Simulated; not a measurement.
# Starting-point dependence of the GW gap of CaSnO3 (Megawite)

How much of the starting functional survives in the G0W0 gap of CaSnO3 (Megawite)?

Method: G0W0 on several functionals, plane waves, PAW.

In doubt: masses and optical values from hybrid runs of this build are listed as unsure (steps 3, 4), which bears on the screening that GW takes from such a start.

### Step 1. Starting point

It takes space group Pnma (No. 62, orthorhombic). The conventional cell has a = 5.681 Å, b = 7.906 Å, c = 5.532 Å, α = 90.00°, β = 90.00°, γ = 90.00°. Nearest to Ca lie 8 O at 2.34 to 2.79 Å. Sn has 6 O at 2.06 Å nearest. Nearest to O lie 2 Sn at 2.06 Å and 2 Ca at 2.34 to 2.41 Å. O has 2 Sn at 2.06 Å and 3 Ca at 2.36 to 2.79 Å nearest. Farther neighbours and most contacts between anions are not listed.

The cell and positions come from the Crystallography Open Database and are kept as given unless a step says otherwise. The default PAW set here is soft_2. Its files were made with PBE.

### Step 2. G0W0 on LDA

Now the one-shot GW correction: screening in the RPA, then the self-energy of the levels asked for.

This step: G0W0 on LDA, plane waves, PAW.

input.yaml reads:

```yaml
crystal:
  lattice:
    - [5.681, 0.0, 0.0]
    - [0.0, 7.906, 0.0]
    - [0.0, 0.0, 5.532]
  atoms:
    - { symbol: Ca, position: [0.0509, 0.25, 0.9869] }
    - { symbol: Ca, position: [0.9491, 0.75, 0.0131] }
    - { symbol: Ca, position: [0.4491, 0.75, 0.4869] }
    - { symbol: Ca, position: [0.5509, 0.25, 0.5131] }
    - { symbol: Sn, position: [0.5, 0.0, 0.0] }
    - { symbol: Sn, position: [0.5, 0.5, 0.0] }
    - { symbol: Sn, position: [0.0, 0.0, 0.5] }
    - { symbol: Sn, position: [0.0, 0.5, 0.5] }
    - { symbol: O, position: [0.4615, 0.25, 0.0994] }
    - { symbol: O, position: [0.5385, 0.75, 0.9006] }
    - { symbol: O, position: [0.0385, 0.75, 0.5994] }
    - { symbol: O, position: [0.9615, 0.25, 0.4006] }
    - { symbol: O, position: [0.2981, 0.0514, 0.6992] }
    - { symbol: O, position: [0.7019, 0.5514, 0.3008] }
    - { symbol: O, position: [0.2019, 0.9486, 0.1992] }
    - { symbol: O, position: [0.7981, 0.4486, 0.8008] }
    - { symbol: O, position: [0.7019, 0.9486, 0.3008] }
    - { symbol: O, position: [0.2981, 0.4486, 0.6992] }
    - { symbol: O, position: [0.7981, 0.0514, 0.8008] }
    - { symbol: O, position: [0.2019, 0.5514, 0.1992] }
kpoints:
  mp_grid: { grid: [2, 2, 2] }
hamiltonian:
  xc: lda
scf:
  occupations: { method: fixed }
gw:
  n_empty_bands: 434
  ecut_chi: 84
  qp_bands: [v4, c4]
  qp_kpoints: band_edges
  screening: { model: contour_deformation }
```

Started as:

```
$ dft run input.yaml --threads 24 --pin off --max-ram 82944MiB --backend cuda --events-out ev --progress --plain --runs-dir out --devices 1 --max-vram 78GiB
```

Numbers of over 12 decimals in the logs are rounded to 6 here.

The program printed:

```text
GPUs: using 1 of 1 available (devices: 1).
Engine: dft, aarch64-unknown-linux-gnu
Pseudopotentials: kind: paw
Pseudopotential: Ca, paw, valence charge 10, recommended cutoff 420 eV (normal), Ca.paw
Pseudopotential: Sn, paw, valence charge 14, recommended cutoff 420 eV (normal), Sn.paw
Pseudopotential: O, paw, valence charge 6, recommended cutoff 420 eV (normal), O.paw
Functional definition: SPW92
  exchange = slater_x
  correlation = pw_c
[...]
Crystal: 20 atoms, lattice volume = 248.464 Å³
Basis set: ecut = 420 eV, 4871 PW (Γ)
Bands: 104, of which v1, the nominal top of the filled ones, is band 84 counted from 1 (83 counted from 0)
Symmetry: 8 space group operations
Space group: Pnma (ITA 62), of the structure as read, at distance tolerance 6.3e-5 Å
k-points: 8
Non-local potential: Ca, projectors of the file, l = 0: 3, l = 1: 2, l = 2: 2
Non-local potential: Sn, projectors of the file, l = 0: 2, l = 1: 2, l = 2: 2, l = 3: 2
Non-local potential: O, projectors of the file, l = 0: 2, l = 1: 2, l = 2: 1
PAW form: soft (Blöchl's): semilocal exchange-correlation on the pseudo side does not see the compensation charge
PAW frozen core: Ca, regenerated for the run's functional, and the local potential with it (the file was generated under x = pbe(κ = 0.804, μ = 0.219515), c = pbe(β = 0.066725))
PAW frozen core: Sn, regenerated for the run's functional, and the local potential with it (the file was generated under x = pbe(κ = 0.804, μ = 0.219515), c = pbe(β = 0.066725))
PAW frozen core: O, regenerated for the run's functional, and the local potential with it (the file was generated under x = pbe(κ = 0.804, μ = 0.219515), c = pbe(β = 0.066725))
PAW one-centre angular grid: Ca, 110 points (default); XC on 64 Gauss nodes
PAW one-centre angular grid: Sn, 590 points (default); XC on 64 Gauss nodes
PAW one-centre angular grid: O, 110 points (default); XC on 64 Gauss nodes
Initial density: superposition of atomic densities (neutral atoms: chi_scale 0, normalization atom), corrected by the library's trained network
Initial wavefunctions: pseudopotential atomic-orbital guess
[...]
Functional: x = slater, c = lda
SCF iter   1: F=—  HF=-37288.880539 eV  |F-HF|=—  |Δ(HF+E_count)|=         —  Δρ=1.80e-2  dr2=6.89e-1  ethr=1.77e-3  ⟨swp⟩=4.6  Hψ=2919  notcnv=0  defer=138
preconditioner: auto → Resta (q_TF=auto, 2.556 Å⁻¹)  ε∞=3.7  [insulator: Δε(μ)=2.417 eV  Ē_g=17.991 eV  n_scr=66 (ndim 8)  ℏωp=29.8 eV  f_vac=0.004  ε∞_Penn≈3.7]
SCF iter   2: F=—  HF=-37288.697528 eV  |F-HF|=—  |Δ(HF+E_count)|=   1.83e-1  Δρ=5.14e-3  dr2=2.43e-2  ethr=4.10e-4  ⟨swp⟩=2.0  Hψ=1251  notcnv=0  defer=140
SCF iter   3: F=—  HF=-37288.690241 eV  |F-HF|=—  |Δ(HF+E_count)|=   7.29e-3  Δρ=2.22e-3  dr2=6.33e-3  ethr=1.45e-5  ⟨swp⟩=2.2  Hψ=1374  notcnv=0  defer=140
SCF iter   4: F=—  HF=-37288.688667 eV  |F-HF|=—  |Δ(HF+E_count)|=   1.57e-3  Δρ=1.00e-3  dr2=1.44e-3  ethr=3.76e-6  ⟨swp⟩=1.4  Hψ=722  notcnv=0  defer=140
SCF iter   5: F=—  HF=-37288.688167 eV  |F-HF|=—  |Δ(HF+E_count)|=   5.00e-4  Δρ=2.10e-4  dr2=8.00e-5  ethr=8.54e-7  ⟨swp⟩=2.0  Hψ=876  notcnv=0  defer=140
SCF iter   6: F=—  HF=-37288.688148 eV  |F-HF|=—  |Δ(HF+E_count)|=   1.95e-5  Δρ=2.64e-5  dr2=1.37e-6  ethr=4.76e-8  ⟨swp⟩=3.0  Hψ=1601  notcnv=0  defer=130
SCF iter   7: F=—  HF=-37288.688148 eV  |F-HF|=—  |Δ(HF+E_count)|=   2.51e-7  Δρ=7.60e-6  dr2=1.38e-7  ethr=5.95e-11  ⟨swp⟩=16.0  Hψ=5119  notcnv=0
SCF iter   8: F=-37288.688147 eV  HF=-37288.688148 eV  |F-HF|=5.85e-8  |Δ(HF+E_count)|=   1.28e-8  Δρ=5.56e-6  dr2=6.57e-8  ethr=5.95e-11  ⟨swp⟩=3.0  Hψ=1764  notcnv=0
SCF 1 converged in 8 iterations: F = -37288.688147 eV  dr2 = 6.57e-8
  greatest PAW one-centre occupation: 0.997 electrons in one spin orbital (limit 2), on the Sn atom at site 4 (counted from 0), in its partial waves of l = 2
[...]
NSCF: frozen V_eff on 8 k-points
[...]
SCF converged after 8 iterations
[...]
0    88     14.6077    -8.9204    -4.7437   -15.5367  0.8118    16.5449    16.4804  root
     1    81      8.0150   -26.0567     4.7804   -20.8902  0.7518     7.6265     7.6290  root
     1    82      8.0150   -26.0567     4.7804   -20.8902  0.7518     7.6265     7.6290  root
     1    83      8.2107   -25.9489     5.0051   -20.4838  0.7497     7.7471     7.7507  root
     1    84      8.2107   -25.9489     5.0051   -20.4838  0.7497     7.7471     7.7507  root
     1    85     12.7145   -14.6396    -3.7077   -19.8827  0.8030    14.2813    14.2500  root
     1    86     12.7145   -14.6396    -3.7077   -19.8827  0.8030    14.2813    14.2500  root
     1    87     14.4087   -13.9277    -4.3553   -19.9859  0.7923    16.1604    16.1116  root
     1    88     14.4087   -13.9277    -4.3553   -19.9859  0.7923    16.1604    16.1116  root
     2    81      8.1448   -25.7422     5.0080   -20.2779  0.7489     7.6848     7.6884  root
     2    82      8.1448   -25.7422     5.0080   -20.2779  0.7489     7.6848     7.6884  root
     2    83      8.1533   -25.8241     4.8647   -20.5307  0.7514     7.7215     7.7246  root
     2    84      8.1533   -25.8241     4.8647   -20.5307  0.7514     7.7215     7.7246  root
     2    85     11.9347   -15.2179    -3.3007   -19.9333  0.8030    13.3774    13.3494  root
     2    86     11.9347   -15.2179    -3.3007   -19.9333  0.8030    13.3774    13.3494  root
     2    87     14.8571    -8.7482    -4.7572   -15.3243  0.8121    16.7336    16.6760  root
     2    88     14.8571    -8.7482    -4.7572   -15.3243  0.8121    16.7336    16.6760  root
     3    81      8.1260   -25.8987     4.8114   -20.6837  0.7516     7.7196     7.7223  root
     3    82      8.1260   -25.8987     4.8114   -20.6837  0.7516     7.7196     7.7223  root
     3    83      8.1675   -25.8985     5.0233   -20.4111  0.7498     7.6997     7.7034  root
     3    84      8.1675   -25.8985     5.0233   -20.4111  0.7498     7.6997     7.7034  root
     3    85     13.2671   -14.0617    -3.9908   -19.6433  0.8011    14.8933    14.8579  root
     3    86     13.2671   -14.0617    -3.9908   -19.6433  0.8011    14.8933    14.8579  root
     3    87     13.4019   -14.2955    -4.0138   -19.9125  0.8009    15.0498    15.0051  root
[...]
7    81      8.1658   -26.0038     4.8849   -20.6913  0.7509     7.7350     7.7382  root
     7    82      8.1658   -26.0038     4.8849   -20.6913  0.7509     7.7350     7.7382  root
     7    83      8.1658   -26.0038     4.8849   -20.6913  0.7509     7.7350     7.7382  root
     7    84      8.1658   -26.0038     4.8849   -20.6913  0.7509     7.7350     7.7382  root
     7    85     14.1247   -14.7307    -4.1589   -20.6067  0.7897    15.8930    15.8418  root
     7    86     14.1247   -14.7307    -4.1589   -20.6067  0.7897    15.8930    15.8418  root
     7    87     14.1247   -14.7307    -4.1589   -20.6067  0.7897    15.8930    15.8418  root
     7    88     14.1247   -14.7307    -4.1589   -20.6067  0.7897    15.8930    15.8418  root
```

Run time: 4.8 s. Hardware: 1 × NVIDIA GB200 (shared by 2 runs) with 24 threads of Arm Neoverse V2, shared host; peak memory 1.9 GiB.

In the SCF lines HF is the Harris–Foulkes energy and dr2 the Hartree energy of the density residual, in eV; the loop may stop once dr2 is under the threshold and the program's other checks hold. Hψ counts applications of the Hamiltonian.

This step gave:

* bands summed: 518
* RPA ε∞ on this mesh (eigenvalues): 4.422, 4.430, 4.619
* plane waves in the screening matrix: 427
* q-points in the mesh: 8
* G0W0 gap on the mesh: 4.112 eV
* k of the valence top: -0.5, 0, -0.5
* k of the conduction bottom: 0, 0, 0
* starting gap on the mesh: 2.523 eV
* Z at the valence top: 0.7519
* Z at the conduction bottom: 0.8047
* least direct G0W0 gap on the computed points: 4.205 eV

The gap on the mesh goes from 2.52 eV to 4.11 eV, a correction of +1.59 eV. Between the two edge states, bare exchange in place of the xc potential would open the gap by 9.21 eV, and correlation takes back 7.62 eV.

### Step 3. G0W0 on HSE06

One-shot GW remembers its start. Another functional's orbitals and levels show by how much.

This step: G0W0 on HSE06, plane waves, PAW.

input.yaml: that of step 2 with these lines changed.

```diff
@@ -29,3 +29,3 @@
 hamiltonian:
-  xc: lda
+  xc: hse06
 scf:
```

The program printed:

```text
exact exchange: scf.exx.singularity resolves to wigner_seitz, which cuts the screened interaction at the faces of the exchange supercell's Wigner-Seitz cell, so that each pair interacts once, at the shortest of its separations (the periodic images that this leaves out come, for a point-like exchange hole, to about 0.001 eV on a filled level). The cut falls within the interaction's reach, and what an exchange supercel [...]
GPUs: using 1 of 1 available (devices: 1).
[...]
davidson cushion auto → on  (no smearing: the cushion is to keep the highest requested band from converging to the state above it; pin scf.eigensolver.cushion to override)
[...]
Crystal: 20 atoms, lattice volume = 248.464 Å³
Basis set: ecut = 420 eV, 4871 PW (Γ)
Bands: 104, of which v1, the nominal top of the filled ones, is band 84 counted from 1 (83 counted from 0)
[... 1 set-up line as in the run before ...]
[...]
k-points: 8
[...]
SCF iter   1: F=—  HF=-38188.170745 eV  |F-HF|=—  |Δ(HF+E_count)|=         —  Δρ=1.14e-3  dr2=1.49e-3  ethr=1.77e-3  ⟨swp⟩=10.4  Hψ=4572  notcnv=0
[...]
hybrid outer 1: dexx = +8.726e-2 eV, tail = 4.11e-4 eV
[...]
SCF 3 converged in 5 iterations: F = -38206.015558 eV  dr2 = 3.66e-8
hybrid outer 2: dexx = +7.090e-6 eV, tail = 2.31e-7 eV, Δε = 3.40e-3 eV (about 1.12e-4 eV left of the loop's levels)
[...]
0    88     15.8657    -8.4354    -4.1531   -13.7725  0.8490    17.0609    17.0497  root
     1    81      7.2598   -26.3022     4.2756   -22.1631  0.7963     7.3961     7.3963  root
     1    82      7.2598   -26.3022     4.2756   -22.1631  0.7963     7.3961     7.3963  root
     1    83      7.3826   -26.0931     4.5276   -21.6572  0.7927     7.4742     7.4743  root
     1    84      7.3826   -26.0931     4.5276   -21.6572  0.7927     7.4742     7.4743  root
     1    85     13.8364   -13.7657    -3.5480   -18.3812  0.8402    14.9114    14.9039  root
     1    86     13.8364   -13.7657    -3.5480   -18.3812  0.8402    14.9114    14.9039  root
     1    87     15.7138   -13.0696    -3.9805   -18.1791  0.8319    16.8533    16.8427  root
[...]
7    85     15.4043   -13.8658    -3.8309   -18.8806  0.8307    16.5987    16.5883  root
     7    86     15.4043   -13.8658    -3.8309   -18.8806  0.8307    16.5987    16.5883  root
     7    87     15.4043   -13.8658    -3.8309   -18.8806  0.8307    16.5987    16.5883  root
     7    88     15.4043   -13.8658    -3.8309   -18.8806  0.8307    16.5987    16.5883  root
```

Elapsed: 25 s, on 1 × NVIDIA GB200 (shared by 2 runs) with 24 threads; peak memory 2.6 GiB; 83 s of CPU time.

This step gave:

- bands summed: 518
- RPA ε∞ on this mesh (eigenvalues): 3.343, 3.375, 3.450
- plane waves in the screening matrix: 427
- q-points in the mesh: 8
- G0W0 gap on the mesh: 4.958 eV
- k of the valence top: -0.5, 0, -0.5
- k of the conduction bottom: 0, 0, 0
- starting gap on the mesh: 4.167 eV
- Z at the valence top: 0.7947
- Z at the conduction bottom: 0.8451
- least direct G0W0 gap on the computed points: 5.035 eV

Against the run with 2×2×2 mesh, 434 empty bands, screening to 84 eV on LDA, the gap moves by +0.85 eV, while the start moved by +1.64 eV.

### Step 4. G0W0 on PBE0

This step: G0W0 on PBE0, plane waves, PAW.

input.yaml: that of step 3 with these lines changed.

```diff
@@ -29,3 +29,3 @@
 hamiltonian:
-  xc: hse06
+  xc: pbe0
 scf:
```

The program printed:

```text
GPUs: using 1 of 1 available (devices: 1).
[...]
Crystal: 20 atoms, lattice volume = 248.464 Å³
Basis set: ecut = 420 eV, 4871 PW (Γ)
Bands: 104, of which v1, the nominal top of the filled ones, is band 84 counted from 1 (83 counted from 0)
[... 1 set-up line as in the run before ...]
[...]
k-points: 8
[...]
1    85     14.2008   -13.7428    -3.4579   -18.0002  0.8492    15.0037    15.0003  root
     1    86     14.2008   -13.7428    -3.4579   -18.0002  0.8492    15.0037    15.0003  root
     1    87     16.0907   -13.0483    -3.8640   -17.7808  0.8420    16.9644    16.9592  root
[...]
7    85     15.7805   -13.8403    -3.7208   -18.4816  0.8410    16.7067    16.7010  root
     7    86     15.7805   -13.8403    -3.7208   -18.4816  0.8410    16.7067    16.7010  root
     7    87     15.7805   -13.8403    -3.7208   -18.4816  0.8410    16.7067    16.7010  root
     7    88     15.7805   -13.8403    -3.7208   -18.4816  0.8410    16.7067    16.7010  root
```

The job ended after 25 s (1 × NVIDIA GB200 (shared by 2 runs) with 24 threads; peak memory 2.5 GiB; 80 s of CPU time).

This step gave:

```yaml
bands_summed: 518
rpa_eps_infinity_on_this_mesh_eigenvalues: 3.180, 3.208, 3.270
plane_waves_in_the_screening_matrix: 427
g0w0_gap_on_the_mesh: 5.168 eV
k_of_the_valence_top: -0.5, 0, -0.5
k_of_the_conduction_bottom: 0, 0, 0
starting_gap_on_the_mesh: 4.905 eV
least_direct_g0w0_gap_on_the_computed_points: 5.241 eV
```

Against the run with 2×2×2 mesh, 434 empty bands, screening to 84 eV on HSE06, the gap moves by +0.21 eV, while the start moved by +0.74 eV.

### Step 5. The starts together

All on the 2×2×2 mesh with 434 empty bands and screening to 84 eV. Times are wall times on 1 × NVIDIA GB200 (shared by 2 runs) with 24 threads of Arm Neoverse V2, shared host, good to a factor of about two.

```tsv
start	starting gap (eV)	shift (eV)	G0W0 gap (eV)	RPA ε∞ (harmonic mean)	Z (valence, conduction)	time
LDA	2.52	+1.59	4.11	4.49	0.75, 0.80	4.8 s
HSE06	4.17	+0.79	4.96	3.39	0.79, 0.85	25 s
PBE0	4.90	+0.26	5.17	3.22	0.81, 0.85	25 s
```

The parts of the quasiparticle energy at the two band edges (eV; QP = start + Σx + Σc − Vxc):

```tsv
run	edge	start	Σx	Σc	Vxc	Z	QP
LDA	valence top	8.34	-26.14	4.88	-20.85	0.75	7.93
LDA	conduction bottom	10.86	-15.49	-2.75	-19.41	0.80	12.04
HSE06	valence top	7.55	-26.32	4.43	-22.00	0.79	7.67
HSE06	conduction bottom	11.72	-14.12	-3.04	-18.06	0.85	12.63
PBE0	valence top	7.15	-26.32	4.30	-22.41	0.81	7.54
PBE0	conduction bottom	12.06	-14.07	-2.98	-17.70	0.85	12.70
```

For a hybrid start, Vxc holds its share of exact exchange.

### Step 6. Results

```
G0W0@LDA     : 4.11 eV (start 2.52 eV)
G0W0@HSE06   : 4.96 eV (start 4.17 eV)
G0W0@PBE0    : 5.17 eV (start 4.90 eV)
known limits : not at the basis limit; no spin-orbit coupling; coarse k mesh
```

In words: The starting gaps span 2.38 eV and the G0W0 gaps 1.06 eV. Between LDA and PBE0, 1.06 eV of the 2.38 eV survives, 44 %. PBE0 screens less than LDA (ε∞ 3.22 against 4.49). Of the 1.06 eV by which its G0W0 gap is higher, the correlation part gives +0.35 eV, and exchange with the one-particle terms, which follow the orbitals, +0.71 eV. The smallest correction, +0.26 eV, is on PBE0, the start nearest to reproducing itself. Bands and cutoff are finite, so the gap is not at the basis limit. The miss can reach some tenths of an eV and take either sign; the mesh is an error of its own. The 2×2×2 mesh is coarse for this cell (its supercell is 11 Å along the shortest edge). The RPA ε∞ on it, from the LDA start, is 4.42, 4.43 and 4.62; such meshes misread the long-range screening, most where the gap is narrow. The program warns that the mesh is coarse for exact exchange, which bears on the hybrid start's gap. The many-body steps are scalar-relativistic: spin-orbit coupling is not in them.

[Paths, hosts, dates, memory and timing lines, banners, echoed tables and standing remarks are left out of the program output.]

[Logs are printed without paths, hosts, clocks, repeated set-up lines and the standing remarks that a program may print on its own settings, such as how far it seeks lower states.]

[Runs of the session that timed out or met a known fault of the program may be left out.]

[Cells called generated may have been cut or substituted from an entry of the Crystallography Open Database or the Materials Project.]

[Hosts, paths, dates, database ids (printed as entryN), source tags and the programs' standing remarks are cut or masked in the printed files.]
